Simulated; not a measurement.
# SiC (F-43m): N_C, q = −1, part 2 of 2

How does the lattice of SiC (F-43m) respond to N_C at charge −1, and which states lie at the filling edge? The model is a cell of 54 host atoms with 1 C taken out and 1 N put in.

Plane-wave PAW DFT, r2SCAN; relaxation and single points of a defect supercell at fixed charge in a uniform background.

So far: Starting point; Relaxation, r2SCAN.

## Step 3: Levels and charges at this geometry

Level of this step: plane-wave PAW DFT, r2SCAN; single point of a charged defect supercell on the structure relaxed with r2SCAN; PAW set soft_1.

This run also reports how far each state near the gap is spread, and the spin density at the nuclei.

File qm1_M2.point/input.yaml:

```yaml
crystal:
  checkpoint: "../qm1_M2.relax.run"
  host: checkpoint
total_charge: -1
basis:
  ecutwfc: 500
  xc_grid: 2
hamiltonian:
  xc: r2scan
  pseudopotentials: { kind: paw, paw: { folder: soft_1 } }
kpoints:
  mp_grid: { grid: [2, 2, 2], shift: [0.5, 0.5, 0.5] }
magnetization:
  spin_polarized: true
  initial_magnetization: 2
  spin_locking: { lock_magnetization: hard }
scf:
  occupations: { method: fixed }
  max_iter: 60
output:
  forces: true
  eigenvalues: true
  charged_corrections:
    epsilon: 7.06
    static_epsilon: 10.43
    defect_position: [0.416667, 0.416667, 0.416667]
  eigenstates: { localisation: true }
  populations: true
  efg: {}
checkpoint:
  read: "../qm1_M2.relax.run"
  write: "../qm1_M2.point.run"
  compress: false
  write_wavefunctions: false
  write_every: 100000
```

Run with:

```console
$ dft run input.yaml --threads 4 --pin off --max-ram 7536MiB --backend cpu --events-out ev --progress --plain --runs-dir out
```

Numbers of over 12 decimals in the logs are rounded to 6 here.

Log:

```text
[...]
Warning: at least one further symmetry operation maps every atom of the structure, as the run holds it, onto an atom to within 2.11e-5 (fractional), and is not used: no operation is sought that the atoms, as the run holds them, miss by more than 2.00e-5, [...]
[...]
crystal.checkpoint: the structure is that of <dir>, a `relax` run, at its step 6: its result, under r2scan at a charge of -1 e; 54 atoms read, 0 with a starting moment; crystal.structure_sha256 for this input is
[...]
Crystal: 54 atoms, lattice volume = 558.142 Å³
Basis set: ecut = 500 eV, 14163 PW (Γ), exchange–correlation on 144×144×144 points (8 copies of the dense FFT grid, shifted against one another)
Bands: 164, of which v1, the nominal top of the filled ones, is band 109 counted from 1 (108 counted from 0)
Symmetry: 1 space group operations
[...]
k-points: 4 of 8 (time reversal used)
[...]
Stability of the state it starts from, as read at its close in the collinear treatment: not read, because the mixer in use, unlike msr1, does not test its closes by its own steps (another_mixer); its run was given moments
Starting moments: Σ|m| = 2 μB on 54 of 54 sites; this step starts from the density that it was given
[...]
SCF iter   1: F=—  HF=-24186.940978 eV  |F-HF|=—  |Δ(HF+E_count)|=         —  Δρ=1.46e-6 (↑1.44e-6 ↓1.46e-6)  dr2=4.64e-8  dr2_τ=1.51e-10  dr2_m=2.77e-11  M=2.000 μB ∫|m|=2.043 μB  β_m=1.20  ethr=6.73e-11  ⟨swp⟩=3.2  Hψ=3064  notcnv=0
[...]
SCF iter   2: F=-24186.940978 eV  HF=-24186.940978 eV  |F-HF|=5.09e-11  |Δ(HF+E_count)|=   2.65e-9  Δρ=1.12e-6 (↑1.12e-6 ↓1.12e-6)  dr2=2.55e-8  dr2_τ=8.63e-11  dr2_m=4.63e-12  M=2.000 μB ∫|m|=2.043 μB  ethr=2.13e-11  ⟨swp⟩=3.0  Hψ=2341  notcnv=0
SCF 1 converged in 2 iterations: F = -24186.940978 eV  dr2 = 2.55e-8
[...]
this state was not tested for a lower state beside it, because the mixer in use, unlike msr1, does not test its closes by its own steps (another_mixer; see scf.mixing.algorithm and scf.lower_state_search)
SCF converged after 2 iterations
Magnetization: 2.0000 μB (110.0000 up, 108.0000 down)
Absolute magnetization: 2.0457 μB (∫|ρ↑−ρ↓|, with the PAW one-centre terms)
[...]
Per-site moments (μB) at R_I (Å): [(0.0068297, 0.778014), (0.00747167, 0.777757), (0.00852848, 0.776743), [... 51 left out ...]
Free energy (F): -24186.940978 eV
[...]
Internal energy: -24186.940978 eV  (E = F + TS)
E sigma→0 (E₀):  -24186.940978 eV
Fermi energy:    12.057731 (↑ 12.536511, ↓ 9.217538) eV
[...]
--- Forces (eV/Å), atoms counted from 1 ---
  atom   1  Si     0.00018525    -0.00086745     0.00058492
  atom   2  C      0.00050514     0.00042128    -0.00022295
  [... 13 atoms left out ...]
  atom  16  C     -0.00004208     0.00031438     0.00012382
  [... 10 atoms left out ...]
  atom  27  Si     0.00207963     0.00170488     0.00314116
  atom  28  N     -0.00035212    -0.00026406    -0.00067324
  atom  29  Si    -0.00035128    -0.00015391     0.00182066
  [... 2 atoms left out ...]
  atom  32  C      0.00010565     0.00009753     0.00033379
  atom  33  Si    -0.00016221    -0.00021898    -0.00026274
  atom  34  C     -0.00096558     0.00074749    -0.00101247
  [... 9 atoms left out ...]
  atom  44  C      0.00053769    -0.00005171    -0.00013425
  atom  45  Si     0.00060255     0.00022220    -0.00019663
  atom  46  C      0.00037108    -0.00149061    -0.00091893
  [... 8 atoms left out ...]
  max |Σ_I F_I| component: 6.22e-3 eV/Å
--- PAW observables at the nuclei: V_zz in 10²¹ V/m², potentials from the cell's mean, atoms counted from 1 ---
  [... 30 lines on atoms farther from the defect left out ...]
  atom  16  C  V_zz =    +0.319162   η = 0.2464   by run symmetry: allowed
            electrostatic potential = -418.469711 V   contact ρ = 865.631342 e/Å³   contact ρ_s (e/Å³): all electrons +0.215918, valence +0.202974
  [... 20 lines on atoms farther from the defect left out ...]
  atom  27  Si V_zz =    +5.090209   η = 0.0002   by run symmetry: allowed
[...]
atom  28  N  V_zz =    -0.107819   η = 0.0046   by run symmetry: allowed
[...]
atom  29  Si V_zz =    +4.911162   η = 0.0234   by run symmetry: allowed
[...]
atom  32  C  V_zz =    +0.308664   η = 0.2944   by run symmetry: allowed
[...]
atom  33  Si V_zz =    +4.909070   η = 0.0236   by run symmetry: allowed
[...]
atom  34  C  V_zz =    +0.320224   η = 0.2714   by run symmetry: allowed
[...]
atom  44  C  V_zz =    +0.318970   η = 0.2487   by run symmetry: allowed
[...]
atom  45  Si V_zz =    +4.909366   η = 0.0239   by run symmetry: allowed
[...]
atom  46  C  V_zz =    +0.320259   η = 0.2721   by run symmetry: allowed
[...]
--- Charged-cell corrections in eV (Makov–Payne, q = -1.000 e, ε = 7.060 of the electrons, 10.430 with the ions) ---
[...]
E_corr1          = +0.357746  (monopole, q²α_M/2εL)
  F Makov-Payne    = n/a  (the rows are of the electrons' constant alone; dft place-levels tells what screens the charge)
[...]
--- Band table (eV; the first three rows and the last of 8) ---
[...]
[... further k-points left out ...]
--- Löwdin populations: 54 sites ---
  site symbol       q [e]    m [muB]
     0     Si      2.9718     0.0345
     1      C      4.9869     0.0200
  [... 13 atoms left out ...]
    15      C      4.9822     0.0141
  [... 10 atoms left out ...]
    26     Si      2.9448     0.0939
    27      N      5.8430     0.0566
    28     Si      2.9346     0.0798
  [... 2 atoms left out ...]
    31      C      4.9757     0.0022
    32     Si      2.9346     0.0798
    33      C      4.9819     0.0138
  [... 9 atoms left out ...]
    43      C      4.9822     0.0141
    44     Si      2.9346     0.0798
    45      C      4.9819     0.0138
  [... 8 atoms left out ...]
  spilling = 0.011329 (of n_electrons = 218.000000)
```

Elapsed: 62 s, on 4 threads of Intel Xeon Platinum 8259CL at 2.50GHz (Skylake/Cascade Lake), shared host; peak memory 2.8 GiB; 3.8 min of CPU time.

From eigenstates.tsv, first k-point; energies on the run's zero. The participation number counts the atoms that a state is spread over, of 54; bands count from 0.

| spin | band | energy (eV) | occupation | participation | largest share on | share |
| --- | --- | --- | --- | --- | --- | --- |
| down | 102 | 8.502 | 1.00 | 38.0 | C16 | 0.04 |
| down | 103 | 8.585 | 1.00 | 36.6 | C2 | 0.05 |
| down | 104 | 8.690 | 1.00 | 40.7 | C2 | 0.04 |
| down | 105 | 8.690 | 1.00 | 40.6 | C2 | 0.04 |
| down | 106 | 9.217 | 1.00 | 37.5 | C50 | 0.04 |
| down | 107 | 9.217 | 1.00 | 37.5 | C18 | 0.04 |
| down | 108 | 12.072 | 0.00 | 43.5 | Si29 | 0.04 |
| down | 109 | 12.280 | 0.00 | 50.1 | Si3 | 0.02 |
| down | 110 | 12.283 | 0.00 | 50.2 | Si7 | 0.03 |
| down | 111 | 12.880 | 0.00 | 46.6 | Si29 | 0.04 |
| down | 112 | 13.020 | 0.00 | 51.8 | Si23 | 0.02 |
| up | 104 | 8.667 | 1.00 | 40.8 | C2 | 0.04 |
| up | 105 | 8.668 | 1.00 | 40.7 | C2 | 0.04 |
| up | 106 | 9.193 | 1.00 | 37.6 | C50 | 0.04 |
| up | 107 | 9.194 | 1.00 | 37.6 | C18 | 0.04 |
| up | 108 | 11.799 | 1.00 | 42.6 | Si29 | 0.05 |
| up | 109 | 12.073 | 1.00 | 50.1 | Si29 | 0.03 |
| up | 110 | 12.121 | 0.00 | 50.1 | Si33 | 0.03 |
| up | 111 | 12.689 | 0.00 | 47.0 | Si29 | 0.04 |
| up | 112 | 12.849 | 0.00 | 51.7 | Si29 | 0.02 |
| up | 113 | 12.884 | 0.00 | 51.3 | Si7 | 0.03 |
| up | 114 | 13.117 | 0.00 | 38.8 | Si27 | 0.06 |

Under r2SCAN at the first k-point of a 2×2×2 shifted mesh, the highest filled state is spin up, spread over 50 of 54 atoms, and the lowest empty one, 0.00 eV below it, is spin down, spread over 44 of 54 atoms.

Valence electrons by atom (Löwdin), nearest atoms first, with the excess over far atoms of the same element, which can also hold differences between inequivalent host sites (the log counts sites from 0):

| atom | distance from the centre (Å) | electrons | excess |
| --- | --- | --- | --- |
| N28 | 0.01 | 5.843 | - |
| Si33 | 1.91 | 2.935 | -0.039 |
| Si45 | 1.92 | 2.935 | -0.039 |
| Si29 | 1.92 | 2.935 | -0.039 |
| Si27 | 1.93 | 2.945 | -0.029 |
| C32 | 3.06 | 4.976 | -0.009 |
| C16 | 3.07 | 4.982 | -0.003 |
| C44 | 3.07 | 4.982 | -0.003 |

The atoms' spheres hold 0.39 of the 2 μB, none over 0.03 μB.

Isotropic hyperfine couplings from the contact spin densities (Fermi contact term with core polarisation, no dipolar part), the largest:

| atom | isotope | distance from the centre (Å) | contact spin density (e/Å³) | A (MHz) |
| --- | --- | --- | --- | --- |
| N28 | 14N | 0.01 | 1.54 | 37.0 |
| Si27 | 29Si | 1.93 | 0.334 | -22.0 |
| C54 | 13C | 5.33 | 0.263 | 21.9 |
| C2 | 13C | 5.33 | 0.260 | 21.6 |
| C30 | 13C | 3.07 | 0.218 | 18.1 |
| C46 | 13C | 3.07 | 0.217 | 18.1 |
| C34 | 13C | 3.07 | 0.217 | 18.1 |
| C16 | 13C | 3.07 | 0.216 | 18.0 |
| C44 | 13C | 3.07 | 0.216 | 18.0 |
| C24 | 13C | 3.07 | 0.216 | 18.0 |

From the caveats of place-levels on the r2SCAN run of this state at a 2×2×2 shifted mesh, each cut to its opening words:

- charge −1 (2 μB): it parts from the run at its places by a charge that spreads by about 2.4 Å along one vector (1.3 Å or more is wide), by its potential at epsilon 7.06, taken [...]
- charge −1 (2 μB): its alignment with the host at atomic sites is doubtful: the mean over the far sites moves by -0.1387 eV from their farther parts to their nearer, more than [...]
- charge −1 (2 μB): its moments are held at its close (magnetization.spin_locking), by a field of 0.479 eV a Bohr magneton, and its energy and levels are of the state that this [...]
- charge −1 (2 μB): filled levels lie above empty ones at the fixed electron count
- charge −1 (2 μB): flagged: stability check not made

## Step 4: Outcome

* charge: −1
* total moment: 2.00 μB, locked in the input
* energy over the lowest state of this charge, uncorrected: 0.84 eV
* energy gained in the first finished relaxation of this state as set up: 1.68 eV, from the randomly displaced start
* largest displacement from the ideal sites: 0.04 Å
* neighbours of N28: Si 1.92, Si 1.92, Si 1.92, Si 1.93, C 3.07, C 3.07, C 3.07, C 3.07, C 3.07, C 3.07, C 3.07, C 3.07, C 3.07, C 3.07 Å
* move of N28 off its site: 0.00 Å
* highest filled state at the first k-point: spin up, spread over 50 of 54 atoms
* lowest empty state at the first k-point: 0.00 eV below it, spin down, spread over 44 of 54 atoms

In words: At charge −1 the cell relaxes by 1.68 eV from its start (a figure that depends in part on that start) in its first finished relaxation; after the last one (r2SCAN) atoms stand up to 0.04 Å from the ideal sites; at the first k-point the highest filled state is spread over 50 of 54 atoms and the lowest empty one lies 0.00 eV below it. place-levels (r2SCAN) holds charge −1 at 0 μB (lowest) and 2 μB (0.83 eV over the lowest), and puts (0/−1) at 1.74 eV (with band filling) (no change of the lowest state) above the valence top, with a gap of 1.71 eV. Another run of this charge, with another spin or start, lies 0.84 eV lower under r2SCAN at a 2×2×2 shifted mesh, so this is not the ground state. The energy fell by 1.680 eV from the randomly displaced start; against the sites as typed, Si27 ends farthest off, by 0.04 Å, once the mean shift is taken out. Under r2SCAN the spin or a carrier reads as spread out; as far as it is, those hyperfine couplings shrink as the cell grows and aren't those of a centre alone. Limits: r2SCAN makes the gap too small and tends to spread out bound carriers.

[Logs are printed without paths, hosts, clocks, repeated set-up lines and the standing remarks that a program may print on its own settings, such as how far it seeks lower states.]

[Hosts, paths, dates, database ids (printed as entryN), source tags and the programs' standing remarks are cut or masked in the printed files.]

[A defect's name tells the site on which it was built; relaxed atoms can leave that site.]

[For some hosts the program warned that the k-mesh of the response run may be too coarse for force constants and the static dielectric constant; such warnings are not shown here.]
